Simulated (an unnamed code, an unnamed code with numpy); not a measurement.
## AgBr: Seebeck coefficient, 600 K against p-type doping, fitted and tested on a withheld row

System: AgBr, 1 Ag and 1 Br in the cell, space group F-43m. Cell as run: a = 4.263, b = 4.263, c = 4.263 Å, angles 60.0, 60.0, 60.0°, 2 atoms. From the study “Carriers in AgBr”.

Method: DFT LDA, scalar-relativistic, plane waves, norm-conserving pseudopotentials (unnamed code). Settings shared by all rows: cutoff 1170.09 eV. The valence top is 3-fold degenerate, so holes have several branches whose masses depend on direction. Spin–orbit coupling, left out here, would split a branch off, which lowers the hole density of states and the p-type Seebeck coefficient. Semilocal functionals usually give gaps that are too small, and light masses that are too light along with them. Spin–orbit coupling is left out, which can shift and split bands of the heavier elements.

Boltzmann transport in rigid bands with a constant relaxation time, without phonon drag. Mean of the diagonal.

The table, with one value held back:

| p-type doping (cm⁻³) | Seebeck coefficient, 600 K (μV/K) |
| --- | --- |
| 1.000e17 | 98.1 |
| 1.000e18 | 683.1 |
| 3.000e18 | ? |
| 1.000e19 | 508.3 |
| 3.000e19 | 414.3 |
| 1.000e20 | 312.1 |
| 3.000e20 | 221.6 |
| 1.000e21 | 131.7 |

**Question.** What Seebeck coefficient, 600 K should the row at p-type doping = 3.000e18 cm⁻³ hold? Fit a suitable law to the other rows.

**Law.** For a non-degenerate semiconductor the Seebeck coefficient moves by (k/e) ln 10 = 198 μV/K for each decade of carriers, a straight line in log10 n. Only rows with |S| over 200 μV/K (a picked bound, near the onset of degeneracy) and past any maximum of |S| are used. In symbols, S = c0 + c1 log10 n, with Seebeck coefficient, 600 K in μV/K.

**Fit.** Least squares on 4 rows: the means are 19.7385 for log10 n and 364.075 for the value; the sums about the means are Sxx = 1.22753 and Sxy = -238.453. So c1 = Sxy/Sxx = -194.255 and c0 = 364.075 − c1 × 19.7385 = 4198.37.

| p-type doping (cm⁻³) | log10 n | computed | fit | computed − fit |
| --- | --- | --- | --- | --- |
| 1.000e19 | 19 | 508.3 | 507.53 | 0.77 |
| 3.000e19 | 19.477 | 414.3 | 414.87 | -0.57 |
| 1.000e20 | 20 | 312.1 | 313.27 | -1.17 |
| 3.000e20 | 20.477 | 221.6 | 220.61 | 0.99 |

The slope is -194 μV/K a decade, 98 % of the non-degenerate 198.

**Prediction.** At p-type doping = 3.000e18 cm⁻³, log10 n = 18.477, so the law predicts 609.12 μV/K. The computed value is 609.5 μV/K, 0.38 above the prediction (0.1 % of it). The row lies beyond the fitted rows, so this is an extrapolation. The miss is smaller than the rms residual of the fit, 0.90.

Wall times in the study that this comes from, which may hold more runs than are used here (unnamed code, LDA, AgBr, 2 atoms, cutoff 1170.1 eV), all on 4 threads of Intel Xeon at 2.50GHz (Skylake/Cascade Lake), shared host:

| run | k-mesh | dense mesh | runs | wall time |
| --- | --- | --- | --- | --- |
| SCF | 6×6×6 | – | 1 | 7.3 s |
| cell relaxation | 8×8×8 | – | 3 | 26 to 58 s each |
| SCF, dense-mesh levels and bands, from a saved state | 8×8×8 | 14×14×14 | 1 | 24 s |
| SCF and states at listed k-points, from a saved state | 8×8×8 | – | 1 | 21 s |

Each time is that of one step. Some steps read the files of earlier runs, which need not all be listed here.

[Hosts, paths, dates, database ids (printed as entryN), source tags and the programs' standing remarks are cut or masked in the printed files.]
